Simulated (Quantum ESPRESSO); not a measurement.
# CaSe (Fm-3m): potentials for phonons, part 3 of 3

Wanted: the same phonon run on CaSe (Fm-3m) at several levels.

Quantum ESPRESSO 7.5; DFT LDA, scalar-relativistic, plane waves, GBRV ultrasoft pseudopotentials.

So far, mean static dielectric tensor (ions relaxed, fixed cell): step 6 (modes with the sum rule) 11.8.

The database entry behind the starting cell differs from later determinations by our own check (0.1 to 0.3 % short, probably kX units), so it need not match the best structure at ambient conditions.

**10. Linear response at Γ, LDA, JTH PAW**

Level of this step: DFT LDA, scalar-relativistic, plane waves, JTH PAW pseudopotentials (Quantum ESPRESSO).

It starts from a fresh copy of the ground state of step 9.

Contents of ph.in:

```
phonons
&inputph
   prefix = 'x'
   outdir = './tmp'
   fildyn = 'g.dyn'
   tr2_ph = 1.0d-18
   epsil = .true.
/
0.000000000000 0.000000000000 0.000000000000
```

Launch:

```sh
> OMP_NUM_THREADS=1 mpirun -n 4 ph.x -nk 4 -in ph.in > ph.out
```

The log of the run:

```text
[banners, grids, parts of the stress and lines that vanish by symmetry left out]
[banner, memory and clock lines left out]
Program PHONON v.7.5

[...]
Exchange-correlation= PW
                           (   1   4   0   0   0   0   0)
[...]
kinetic-energy cut-off    =      40.0000  Ry
     charge density cut-off    =     200.0000  Ry
     convergence threshold     =      1.0E-18
[...]
Exchange-correlation= PW
                           (   1   4   0   0   0   0   0)
[...]
q = (   0.0000000   0.0000000   0.0000000 )
     49 Sym.Ops. (with q -> -q+G )
     G cutoff =  303.1811  (  15593 G-vectors)     FFT grid: ( 36, 36, 36)
     G cutoff =  242.5449  (  11191 G-vectors)  smooth grid: ( 32, 32, 32)
     number of k points=    29
[...]
Mode symmetry, O_h (m-3m)  point group:
[...]
Dielectric constant
[...]
End of electric fields calculation
          Dielectric constant in cartesian axis
[...]
Ey  (        0.00000        2.35820        0.00000 )
      Ez  (        0.00000        0.00000        2.35820 )
           atom    2  Se    Mean Z*:       -2.36301
      Ex  (       -2.36301        0.00000        0.00000 )
      Ey  (        0.00000       -2.36301        0.00000 )
      Ez  (        0.00000        0.00000       -2.36301 )
          Effective charges Sum: Mean:       -0.00481
[...]
Effective charges (d Force / dE) in cartesian axis with asr applied:
           atom    1  Ca    Mean Z*:        2.36060
[...]
atom    2  Se    Mean Z*:       -2.36060
[...]
q = (    0.000000000   0.000000000   0.000000000 )
[...]
freq (    1) =       0.030948 [THz] =       1.032307 [cm-1]
     freq (    2) =       0.030948 [THz] =       1.032307 [cm-1]
     freq (    3) =       0.030948 [THz] =       1.032307 [cm-1]
     freq (    4) =       5.753258 [THz] =     191.908017 [cm-1]
     freq (    5) =       5.753258 [THz] =     191.908017 [cm-1]
     freq (    6) =       5.753258 [THz] =     191.908017 [cm-1]
[...]
Mode symmetry, O_h (m-3m)  point group:
     freq (   1-   3) =          1.0  [cm-1]   --> T_1u G_15  G_4- I
     freq (   4-   6) =        191.9  [cm-1]   --> T_1u G_15  G_4- I
```

Elapsed: 48 s, on 4 MPI ranks of Arm Neoverse V1, shared host.

This step gave:

| Quantity | Value |
| --- | --- |
| miss of the charge sum rule | 0.004810 e |
| largest acoustic frequency at the zone centre before the sum rule | 1.03 cm⁻¹ |
| mean high-frequency dielectric constant | 6.084 |
| largest Born charge in size (third of the trace) | 2.363 e |

Born charge (rows field, columns displacement), before the sum rule (e), principal values of the symmetric part by kind of site:

| atom | atoms with these values | low | middle | high | mean |
| --- | --- | --- | --- | --- | --- |
| Ca1 | 1 | 2.36 | 2.36 | 2.36 | 2.36 |
| Se2 | 1 | -2.36 | -2.36 | -2.36 | -2.36 |

In full for Ca1:

```
2.36 0.00 0.00
0.00 2.36 0.00
0.00 0.00 2.36
```

The acoustic modes at Γ come out as far as 1.0 cm⁻¹ from zero, where they should vanish, a small numerical error; the Born charges miss their sum rule by 0.0048 e, which is good.

**11. Zone-centre analysis, LDA, JTH PAW**

Contents of dynmat.in:

```
&input
   fildyn = 'g.dyn'
   asr = 'simple'
   fileig = 'dynmat.eig'
   lperm = .true.
/
```

Launch:

```sh
> dynmat.x -in dynmat.in > dynmat.out
```

The log of the run:

```text
[banners, grids, parts of the stress and lines that vanish by symmetry left out]
[banner, memory and clock lines left out]
Program DYNMAT v.7.5

     Reading Dynamical Matrix from file g.dyn
     ...Force constants read
     ...epsilon and Z* read
     A direction for q was not specified:TO-LO splitting will be absent

     Polarizability (A^3 units)
     multiply by 0.371113 for Clausius-Mossotti correction
        19.625228   -0.000000   -0.000000
        -0.000000   19.625228    0.000000
[...]
IR activities are in (D/A)^2/amu units

# mode   [cm-1]    [THz]      IR
    1     -0.00   -0.0000    0.0000
    2      0.00    0.0000    0.0000
    3      0.00    0.0000    0.0000
    4    191.90    5.7531    4.8358
    5    191.90    5.7531    4.8358
    6    191.90    5.7531    4.8358

Electronic dielectric permittivity tensor (relative, adimensional)
[...]
... with zone-center polar mode contributions
[...]
0.000000   11.857052   -0.000000
         0.000000   -0.000000   11.857052
```

The job ended after 0.46 s (1 thread).

Read from the output:

| Item | Value |
| --- | --- |
| mean static dielectric constant | 11.86 |

Unit eigenvectors of the mass-weighted matrix after the sum rule; no LO-TO term. The modes at Γ (shares of kinetic energy by element, %):

| mode | frequency (cm⁻¹) | symmetry | Ca % | Se % |
| --- | --- | --- | --- | --- |
| 1 | 0.0 | acoustic | 34 | 66 |
| 2 | 0.0 | acoustic | 34 | 66 |
| 3 | 0.0 | acoustic | 34 | 66 |
| 4 | 191.9 | T1u | 66 | 34 |
| 5 | 191.9 | T1u | 66 | 34 |
| 6 | 191.9 | T1u | 66 | 34 |

With LDA and JTH PAW the highest optical mode lies at 192 cm⁻¹, +0.0 % from the first level, in a cell 0.1 % smaller.

**12. Modes along a direction of q (0 0 1)**

Contents of dynmat.in:

```
&input
   fildyn = 'g.dyn'
   asr = 'simple'
   fileig = 'dynmat.eig'
   q(1) = 0.0
   q(2) = 0.0
   q(3) = 1.0
/
```

Launch:

```sh
> dynmat.x -in dynmat.in > dynmat.out
```

The log of the run:

```text
[banner, memory and clock lines left out]
Program DYNMAT v.7.5

     Reading Dynamical Matrix from file g.dyn
     ...Force constants read
     ...epsilon and Z* read

     Polarizability (A^3 units)
     multiply by 0.371113 for Clausius-Mossotti correction
        19.625228   -0.000000   -0.000000
        -0.000000   19.625228    0.000000
        -0.000000    0.000000   19.625228

     IR activities are in (D/A)^2/amu units

# mode   [cm-1]    [THz]      IR
    1      0.00    0.0000    0.0000
    2      0.00    0.0000    0.0000
    3      0.00    0.0000    0.0000
    4    191.90    5.7531    4.8358
    5    191.90    5.7531    4.8358
    6    267.91    8.0316    4.8358
```

Elapsed: 0.46 s, on 1 thread.

Read from the output:

* highest mode moved by the LO-TO term: 267.9 cm⁻¹

Zone-centre frequencies as printed; negative means imaginary. Modes:

| mode | frequency (cm⁻¹) |
| --- | --- |
| 1 | 0 |
| 2 | 0 |
| 3 | 0 |
| 4 | 191.9 |
| 5 | 191.9 |
| 6 | 267.9 |

The field moves one mode, from 192 to 268 cm⁻¹; the others stay.

**13. All levels side by side**

Simple sum rule. Levels:

| functional | potentials | ecutwfc (Ry) | k mesh | volume (Å³/atom) | pressure (GPa) | gap (eV) | optical mode 1 (cm⁻¹) | optical mode 2 (cm⁻¹) | optical mode 3 (cm⁻¹) | mean ε∞ | CPU time (s) |
| --- | --- | --- | --- | --- | --- | --- | --- | --- | --- | --- | --- |
| LDA | GBRV ultrasoft | 40 | 8x8x8 | 24.28 | -0.01 | 1.706 | 191.9 | 191.9 | 191.9 | 6.08 | 259.9 |
| LDA | JTH PAW | 40 | 8x8x8 | 24.25 | 0 | 1.698 | 191.9 | 191.9 | 191.9 | 6.084 | 207.6 |

**14. What came out**

- space group after relaxation: Fm-3m
- volume per atom: 24.3 Å³
- gap on the k-mesh: 1.71 eV
- highest optical zone-centre mode (no LO-TO term): 191.9 cm⁻¹
- highest mode moved by the LO-TO term: 267.7 cm⁻¹
- mean high-frequency dielectric constant: 6.08
- largest Born charge in size (third of the trace): 2.36 e
- mean static dielectric constant: 11.8
- imaginary optical modes at the zone centre, first level (no q mesh in this session): none
- highest listed optical mode, LDA with GBRV ultrasoft: 191.9 cm⁻¹
- highest listed optical mode, LDA with JTH PAW: 191.9 cm⁻¹

What this shows: Counted from their means, the levels span 0.1 % in volume and 0.0 % in the highest listed mode, with one functional throughout. Left out of this account: PBE with GBRV ultrasoft, since it is gradient-corrected and no frozen-mode check or second program bears its response out. What is said of the levels holds for those shown. At the LDA level the optical modes of CaSe (Fm-3m) at the zone centre (no LO-TO term) lie at 192 cm⁻¹. Along the directions run, the highest mode that the macroscopic field moves lies at 268 cm⁻¹. Lattice motion raises the mean dielectric constant from 6.080 to 11.84. The Born charge of Se is -2.362 e against a formal charge of -2, somewhat above it. The Lyddane-Sachs-Teller relation holds: (ωLO/ωTO)² is 1.95 and ε₀/ε∞ is 1.95. These are harmonic frequencies at zero temperature: anharmonic shifts and linewidths and thermal expansion are left out. The LDA runs differ in the fit of the correlation energy, Perdew-Zunger in some and Perdew-Wang in others.

[Host names and launcher messages were left out of these logs when they were recorded.]

[Logs are printed without paths, hosts, clocks, repeated set-up lines and the standing remarks that a program may print on its own settings, such as how far it seeks lower states.]

[Hosts, paths, dates, database ids (printed as entryN), source tags and the programs' standing remarks are cut or masked in the printed files.]
